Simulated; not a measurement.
# SrNbO3 (Pm-3m): a soft mode frozen in, part 2 of 3

Wanted: the energy along a soft mode of SrNbO3 (Pm-3m) and the structure at the end.

DFT PBEsol, scalar-relativistic, plane waves, PAW; PAW set soft_1.

So far, highest frequency on the path or at a solved wavevector (cm⁻¹): step 2 (response at finite wavevector) 772. Also lowest frequency on the path (cm⁻¹): step 2 -95.3.

## (4) The mode frozen in, largest atomic shift 0.22 Å

The atoms are moved along the unstable eigenvector, the largest shift by 0.22 Å, with the cell fixed.

The input, input.yaml:

```yaml
crystal:
  lattice:
    - [4.0179897552, 4.0179897552, 0.0]
    - [4.0179897552, 0.0, 4.0179897552]
    - [4.0179897552, 0.0, -4.0179897552]
  atoms:
    - { symbol: Sr, position: [0.5, 0.25, 0.75] }
    - { symbol: Sr, position: [0.5, 0.75, 0.25] }
    - { symbol: Nb, position: [0.0, 0.0, 0.0] }
    - { symbol: Nb, position: [0.0, 0.5, 0.5] }
    - { symbol: O, position: [0.5, 0.7887167468, 0.75] }
    - { symbol: O, position: [0.5, 0.2112832532, 0.25] }
    - { symbol: O, position: [-0.0387167468, 0.2887167468, 0.7887167468] }
    - { symbol: O, position: [0.0387167468, 0.7112832532, 0.2112832532] }
    - { symbol: O, position: [0.0387167468, 0.75, 0.7112832532] }
    - { symbol: O, position: [-0.0387167468, 0.25, 0.2887167468] }
kpoints:
  mp_grid: { grid: [10, 10, 10] }
hamiltonian:
  xc: pbesol
  pseudopotentials: { kind: paw, paw: { folder: soft_1 }, xc_functional: pbe }
scf:
  occupations: { method: methfessel_paxton, width: 0.2 }
output:
  forces: true
  stress: true
  eigenvalues: true
```

Started as:

```sh
$ dft run input.yaml --threads 4 --pin off --max-ram 10240MiB --backend cpu --events-out ev --progress --plain --runs-dir out
```

Numbers of over 12 decimals in the logs are rounded to 6 here.

Output:

```text
[...]
Crystal: 10 atoms, lattice volume = 129.735 Å³
Basis set: ecut = 420 eV, 2637 PW (Γ), exchange–correlation on 80×80×80 points (8 copies of the dense FFT grid, shifted against one another)
Bands: 51, of which v1, the nominal top of the filled ones, is band 41 counted from 1 (40 counted from 0)
Symmetry: 12 space group operations
[...]
k-points: 116 of 1000
[...]
k-point 0: bands = [... 37 lower, 9.6743, 9.7189, 9.7189, 12.4002, 12.4002, 12.4418, 15.3515, 15.5746, ... 6 higher]
  k-point 1: bands = [... 37 lower, 9.6663, 9.6923, 9.7083, 12.5211, 12.5429, 12.5800, 15.5172, 15.6527, ... 6 higher]
  k-point 2: bands = [... 37 lower, 9.5836, 9.5931, 9.6547, 12.8402, 12.9030, 12.9329, 15.5892, 15.6144, ... 6 higher]
  k-point 115: bands = [... 37 lower, 8.9975, 9.2280, 9.2280, 14.3878, 14.3878, 14.4103, 14.4103, 14.4103, ... 6 higher]
[key lines of the parts left out:]
SCF converged after 8 iterations
Free energy (F): -19354.454866 eV
Fermi energy:    13.563960 eV
P = ⅓ Tr σ = -1.1113 GPa (-11.113 kbar)
```

Elapsed: 5.9 s, on 4 threads of Intel Xeon 6975P-C (Granite Rapids), shared host; peak memory 0.87 GiB; 23 s of CPU time.

This step gave:

```yaml
pressure: -1.111 GPa
energy_from_the_undistorted_cell: -2.673 meV/atom
```

The energy, extrapolated to zero smearing, is -2.67 meV/atom against the undistorted cell.

The run ends at a pressure of -1.11 GPa, with forces up to 0.029 eV/Å.

## (5) Energy along the mode, all amplitudes (two of the runs are shown above)

An imaginary frequency means negative curvature, so the energy should fall and then rise again as anharmonic terms take over.

Numbers from this step:

* depth at the lowest point sampled: 2.673 meV/atom
* largest atomic shift at that point: 0.22 Å

The energy from the parent by largest atomic shift:

```csv
largest atomic shift (Å),energy from the parent (meV/atom)
0.000,0
0.040,-0.237
0.080,-0.887
0.140,-2.2
0.220,-2.67
0.320,5.14
```

Displacement at unit largest shift by atom:

| atom | x (Å) | y (Å) | z (Å) | size |
| --- | --- | --- | --- | --- |
| Sr1 | 0.000 | 0.000 | 0.000 | 0.000 |
| Sr2 | 0.000 | 0.000 | 0.000 | 0.000 |
| Nb3 | 0.000 | 0.000 | 0.000 | 0.000 |
| Nb4 | 0.000 | 0.000 | 0.000 | 0.000 |
| O5 | 0.707 | 0.000 | 0.707 | 1.000 |
| O6 | -0.707 | 0.000 | -0.707 | 1.000 |
| O7 | 0.707 | -0.707 | 0.000 | 1.000 |
| O8 | -0.707 | 0.707 | 0.000 | 1.000 |
| O9 | 0.000 | 0.707 | 0.707 | 1.000 |
| O10 | 0.000 | -0.707 | -0.707 | 1.000 |

The lowest of the steps tried is at 0.22 Å, 2.67 meV/atom below the parent; the bottom of the well need not coincide with a step.

## (6) Relaxation from the frozen mode

Starting from the lowest point found, all atoms and the cell are let go, so that strain and other modes of the same symmetry can join in.

Changes to input.yaml since step 4:

```diff
@@ -27 +27,6 @@
   eigenvalues: true
+relax:
+  adjacent_minimum: "off"
+  f_tol: 0.002
+  max_steps: 120
+  cell: { stress_tol: 0.03 }
```

Output:

```text
[...]
Crystal: 10 atoms, lattice volume = 129.735 Å³
Basis set: ecut = 420 eV, 2637 PW (Γ), exchange–correlation on 80×80×80 points (8 copies of the dense FFT grid, shifted against one another)
Bands: 51, of which v1, the nominal top of the filled ones, is band 41 counted from 1 (40 counted from 0)
Symmetry: 12 space group operations
[...]
k-points: 116 of 1000
[...]
SCF iter   1: F=—  HF=-19355.824763 eV  |F-HF|=—  |Δ(HF+E_count)|=         —  Δρ=5.78e-2  dr2=5.19e0  ethr=3.10e-3  ⟨swp⟩=12.2  Hψ=34197  notcnv=0
[...]
SCF iter   8: F=-19354.454866 eV  HF=-19354.454866 eV  |F-HF|=2.20e-9  |Δ(HF+E_count)|=   2.47e-7  S|Δr|=    0.00e0  Δρ=7.69e-6  dr2=8.55e-8  ethr=1.22e-10  ⟨swp⟩=18.2  Hψ=35710  notcnv=0
SCF 1 converged in 8 iterations: F = -19354.454866 eV  dr2 = 8.55e-8
[...]
relax step   1: F+E_penalty+E_count = -19354.45486580 eV  Δ(F+E_penalty+E_count) = +0.000e0 eV  max|allowed force component| = 2.046e-2 eV/Å  Δτ_max = 0.0000 Å  P = -1.111 GPa  Ω = 129.735 Å³  (8 SCF iters, dr2 threshold 1.00e-7 eV, accepted)
Crystal: 10 atoms, lattice volume = 128.766 Å³
Basis set: ecut = 420 eV, 2571 PW (Γ), exchange–correlation on 80×80×80 points (8 copies of the dense FFT grid, shifted against one another)
[...]
iter 1 solved again at ethr=1.28e-6 eV; its pass at ethr=3.10e-3 eV (dr2=1.05e-3 eV) is discarded
[...]
SCF iter   5: F=-19354.460761 eV  HF=-19354.460761 eV  |F-HF|=2.72e-8  |Δ(HF+E_count)|=   4.07e-7  S|Δr|=    0.00e0  Δρ=7.62e-6  dr2=5.16e-8  ethr=1.22e-9  ⟨swp⟩=10.2  Hψ=29391  notcnv=0
SCF 2 converged in 5 iterations: F = -19354.460761 eV  dr2 = 5.16e-8
relax step   2: F+E_penalty+E_count = -19354.46076106 eV  Δ(F+E_penalty+E_count) = -5.895e-3 eV  max|allowed force component| = 6.686e-3 eV/Å  Δτ_max = 0.0018 Å  P = +0.289 GPa  Ω = 128.766 Å³  energy of the carried Pulay correction = +2.041e-3 eV  (5 SCF iters, dr2 threshold 1.00e-6 eV, accepted)
Crystal: 10 atoms, lattice volume = 128.979 Å³
Basis set: ecut = 420 eV, 2583 PW (Γ), exchange–correlation on 80×80×80 points (8 copies of the dense FFT grid, shifted against one another)
[...]
SCF iter   4: F=-19354.461017 eV  HF=-19354.461018 eV  |F-HF|=4.63e-8  |Δ(HF+E_count)|=   4.79e-7  S|Δr|=    0.00e0  Δρ=1.41e-5  dr2=3.02e-7  ethr=1.05e-9  ⟨swp⟩=9.2  Hψ=28378  notcnv=0
SCF 3 converged in 4 iterations: F = -19354.461017 eV  dr2 = 3.02e-7
relax step   3: F+E_penalty+E_count = -19354.46101750 eV  Δ(F+E_penalty+E_count) = -2.564e-4 eV  max|allowed force component| = 8.548e-3 eV/Å  Δτ_max = 0.0016 Å  P = +0.002 GPa  Ω = 128.979 Å³  energy of the carried Pulay correction = +1.591e-3 eV  (4 SCF iters, dr2 threshold 8.61e-7 eV, accepted)
[...]
relax step   4: F+E_penalty+E_count = -19354.46127401 eV  Δ(F+E_penalty+E_count) = -2.565e-4 eV  max|allowed force component| = 1.754e-4 eV/Å  Δτ_max = 0.0103 Å  P = +0.015 GPa  Ω = 129.035 Å³  energy of the carried Pulay correction = +1.472e-3 eV  (7 SCF iters, dr2 threshold 4.57e-9 eV, accepted)
[...]
relax step   5: F+E_penalty+E_count = -19354.46126011 eV  Δ(F+E_penalty+E_count) = +1.389e-5 eV  max|allowed force component| = 6.159e-5 eV/Å  Δτ_max = 0.0007 Å  P = +0.002 GPa  Ω = 129.051 Å³  energy of the carried Pulay correction = +1.439e-3 eV  (4 SCF iters, dr2 threshold 1.39e-8 eV, accepted)
[...]
relax step   6: F+E_penalty+E_count = -19354.45996536 eV  Δ(F+E_penalty+E_count) = +1.295e-3 eV  max|allowed force component| = 5.556e-5 eV/Å  Δτ_max = 0.0000 Å  P = -0.019 GPa  Ω = 129.051 Å³  stress off target by 4.18e-2 GPa  SCF on the basis re-selected at this cell (its energy is not comparable with the rows above)  (6 SCF iters)
[...]
relax step   7: F+E_penalty+E_count = -19354.45999718 eV  Δ(F+E_penalty+E_count) = -3.182e-5 eV  max|allowed force component| = 1.697e-5 eV/Å  Δτ_max = 0.0002 Å  P = -0.001 GPa  Ω = 129.036 Å³  energy of the carried Pulay correction = +2.848e-5 eV  (4 SCF iters, dr2 threshold 4.38e-9 eV, accepted)
[...]
SCF iter   5: F=-19354.459971 eV  HF=-19354.459971 eV  |F-HF|=0.00e0  |Δ(HF+E_count)|=  7.28e-12  S|Δr|=    0.00e0  Δρ=1.34e-7  dr2=1.30e-11  ethr=1.00e-12  ⟨swp⟩=10.6  Hψ=28875  notcnv=0
SCF 8 converged in 5 iterations: F = -19354.459971 eV  dr2 = 1.30e-11
relax step   8: F+E_penalty+E_count = -19354.45997073 eV  Δ(F+E_penalty+E_count) = +2.645e-5 eV  max|allowed force component| = 1.392e-5 eV/Å  Δτ_max = 0.0000 Å  P = -0.001 GPa  Ω = 129.036 Å³  stress off target by 2.27e-3 GPa  SCF on the basis re-selected at this cell (its energy is not comparable with the rows above)  (5 SCF iters)
[...]
SCF converged after 5 iterations
[...]
Free energy (F): -19354.459971 eV
[...]
Internal energy: -19354.459486 eV  (E = F + TS)
E sigma→0 (E₀):  -19354.459850 eV
Entropy (-TS):   -0.000484 eV (-0.048 meV/atom)
Fermi energy:    13.668220 eV
[...]
--- Forces (eV/Å), atoms counted from 1 ---
  atom   1  Sr     0.00000000     0.00000000     0.00000000
  atom   2  Sr    -0.00000000    -0.00000000    -0.00000000
  atom   3  Nb    -0.00000000     0.00000000    -0.00000000
  atom   4  Nb     0.00000000     0.00000000    -0.00000000
  atom   5  O      0.00001392     0.00000000     0.00001392
  atom   6  O     -0.00001392    -0.00000000    -0.00001392
  atom   7  O      0.00001392    -0.00001392    -0.00000000
  atom   8  O     -0.00001392     0.00001392     0.00000000
  atom   9  O      0.00000000     0.00001392     0.00001392
  atom  10  O     -0.00000000    -0.00001392    -0.00001392
  max |Σ_I F_I| component: 5.49e-18 eV/Å
--- Stress (GPa, compression-positive) ---
       -0.001052      -0.000608       0.000608
       -0.000608      -0.001052       0.000608
        0.000608       0.000608      -0.001052
  P = ⅓ Tr σ = -0.0011 GPa (-0.011 kbar)
--- Band table (eV; the first three rows and the last of 116) ---
  k-point 0: bands = [... 37 lower, 9.7871, 9.8196, 9.8196, 12.4931, 12.4931, 12.5028, 15.4663, 15.6235, ... 6 higher]
  k-point 1: bands = [... 37 lower, 9.7716, 9.7886, 9.8061, 12.6132, 12.6396, 12.6470, 15.6330, 15.7116, ... 6 higher]
  k-point 2: bands = [... 37 lower, 9.6772, 9.6811, 9.7488, 12.9355, 13.0081, 13.0086, 15.7306, 15.7666, ... 6 higher]
  k-point 115: bands = [... 37 lower, 9.0568, 9.3105, 9.3105, 14.4939, 14.4939, 14.5223, 14.5223, 14.5223, ... 6 higher]
--- Relaxed structure (6 steps of the walk, 6 accepted, 2 SCFs on fresh bases) ---
  F+E_penalty+E_count = -19354.45997073 eV   max|allowed force component| = 1.392e-5 eV/Å   (the final SCF, on the basis selected at the relaxed cell)
  cell:  # Å, volume = 129.0364 Å³
    - [4.002707, 4.002707, 0.016151]
    - [4.018858, 0.0, 4.018858]
    - [4.002707, -0.016151, -4.002707]
  atoms:
    - { symbol: Sr, position: [0.5, 0.250000, 0.75] }
    - { symbol: Sr, position: [0.5, 0.750000, 0.25] }
    - { symbol: Nb, position: [0, 0, 0] }
    - { symbol: Nb, position: [3.3373098121819433e-19, 0.5, 0.5] }
    - { symbol: O, position: [0.500000, 0.786211, 0.750000] }
    - { symbol: O, position: [0.5, 0.213789, 0.250000] }
    - { symbol: O, position: [-0.036211, 0.286211, 0.786211] }
    - { symbol: O, position: [0.036211, 0.713789, 0.213789] }
    - { symbol: O, position: [0.036211, 0.75, 0.713789] }
    - { symbol: O, position: [-0.036211, 0.25, 0.286211] }
```

The job ended after 41 s (4 threads; peak memory 0.93 GiB).

Relaxation path:

```
step  energy less that of the first step (eV)  largest force component (eV/Å)  pressure (GPa)  volume (Å³)
   1                                   0.0000                          0.0205           -1.11       129.73
   2                                  -0.0059                          0.0067            0.29       128.77
   3                                  -0.0062                          0.0085            0.00       128.98
   4                                  -0.0064                          0.0002            0.01       129.04
   5                                  -0.0064                          0.0001            0.00       129.05
  6*                                  -0.0051                          0.0001           -0.02       129.05
   7                                  -0.0051                          0.0000            0.00       129.04
  8*                                  -0.0051                          0.0000            0.00       129.04
```

Relaxation steps marked * repeat the geometry before them on a plane-wave basis chosen anew for their cell, so energy and pressure can jump there.

The run keeps the 12 symmetry operations that it works with, so distortions that break them were not tested.

| conventional cell, symmetrised | before | after | change |
| --- | --- | --- | --- |
| a (Å) | 5.682 | 5.684 | +0.0 % |
| b (Å) | 5.682 | 5.684 | +0.0 % |
| c (Å) | 13.919 | 13.838 | -0.6 % |
| volume (Å³/atom) | 12.97 | 12.90 | -0.5 % |

The atoms that moved most (Å, as changes of fractional coordinates times the final cell):

| atom | dx | dy | dz | length |
| --- | --- | --- | --- | --- |
| O7 | -0.010 | 0.010 | 0.000 | 0.014 |
| O6 | 0.010 | 0.000 | 0.010 | 0.014 |
| O8 | 0.010 | -0.010 | 0.000 | 0.014 |
| O10 | 0.000 | 0.010 | 0.010 | 0.014 |
| O9 | 0.000 | -0.010 | -0.010 | 0.014 |
| O5 | -0.010 | 0.000 | -0.010 | 0.014 |

Numbers from this step:

* pressure: -0.001052 GPa
* volume per atom: 12.90 Å³

The distorted start has space group R-3c; the relaxation ends in R-3c.

## (7) The new phase in its own primitive cell

The relaxed structure is symmetrised, reduced to its primitive cell and relaxed tightly, as its phonons need.

The input, input.yaml:

```yaml
crystal:
  lattice:
    - [2.8417620364, 1.6406920767, 4.6126031687]
    - [-2.8417620364, 1.6406920767, 4.6126031687]
    - [0.0, -3.2813841534, 4.6126031687]
  atoms:
    - { symbol: Sr, position: [0.75, 0.75, 0.75] }
    - { symbol: Sr, position: [0.25, 0.25, 0.25] }
    - { symbol: Nb, position: [0.5, 0.5, 0.5] }
    - { symbol: Nb, position: [0.0, 0.0, 0.0] }
    - { symbol: O, position: [0.2862105026, 0.75, 0.2137894974] }
    - { symbol: O, position: [0.7137894974, 0.25, 0.7862105026] }
    - { symbol: O, position: [0.7862105026, 0.7137894974, 0.25] }
    - { symbol: O, position: [0.2137894974, 0.2862105026, 0.75] }
    - { symbol: O, position: [0.25, 0.7862105026, 0.7137894974] }
    - { symbol: O, position: [0.75, 0.2137894974, 0.2862105026] }
kpoints:
  mp_grid: { grid: [9, 9, 9] }
hamiltonian:
  xc: pbesol
  pseudopotentials: { kind: paw, paw: { folder: soft_1 }, xc_functional: pbe }
scf:
  occupations: { method: methfessel_paxton, width: 0.2 }
output:
  forces: true
  stress: true
  eigenvalues: true
relax:
  adjacent_minimum: "off"
  f_tol: 0.001
  max_steps: 60
  cell: { stress_tol: 0.01 }
```

Output:

```text
[...]
Crystal: 10 atoms, lattice volume = 129.036 Å³
Basis set: ecut = 420 eV, 2583 PW (Γ), exchange–correlation on 80×80×80 points (8 copies of the dense FFT grid, shifted against one another)
Bands: 51, of which v1, the nominal top of the filled ones, is band 41 counted from 1 (40 counted from 0)
Symmetry: 12 space group operations
[...]
k-points: 85 of 729
[...]
- { symbol: Nb, position: [0.500000, 0.500000, 0.500000] }
    - { symbol: Nb, position: [0, 0, 0] }
    - { symbol: O, position: [0.286241, 0.75, 0.213759] }
    - { symbol: O, position: [0.713759, 0.250000, 0.786241] }
    - { symbol: O, position: [0.786241, 0.713759, 0.250000] }
    - { symbol: O, position: [0.213759, 0.286241, 0.75] }
    - { symbol: O, position: [0.25, 0.786241, 0.713759] }
    - { symbol: O, position: [0.75, 0.213759, 0.286241] }
[key lines of the parts left out:]
SCF converged after 7 iterations
Free energy (F): -19354.456799 eV
Fermi energy:    13.687502 eV
P = ⅓ Tr σ = 0.0000 GPa (0.000 kbar)
```

It took 13 s on 4 threads; peak memory 0.8 GiB.

Little changed from the start: no atom moved by 0.005 Å and no cell edge by 0.1 %.

This step gave:

| Property | Result |
| --- | --- |
| pressure | 2.80e-5 GPa |

The largest force component left is 0.59 meV/Å and the pressure is 0.000 GPa, within the tolerances set. The cell now holds 12.90 Å³/atom.

[end of part 2 of 3]

[Logs are printed without paths, hosts, clocks, repeated set-up lines and the standing remarks that a program may print on its own settings, such as how far it seeks lower states.]

[Hosts, paths, dates, database ids (printed as entryN), source tags and the programs' standing remarks are cut or masked in the printed files.]
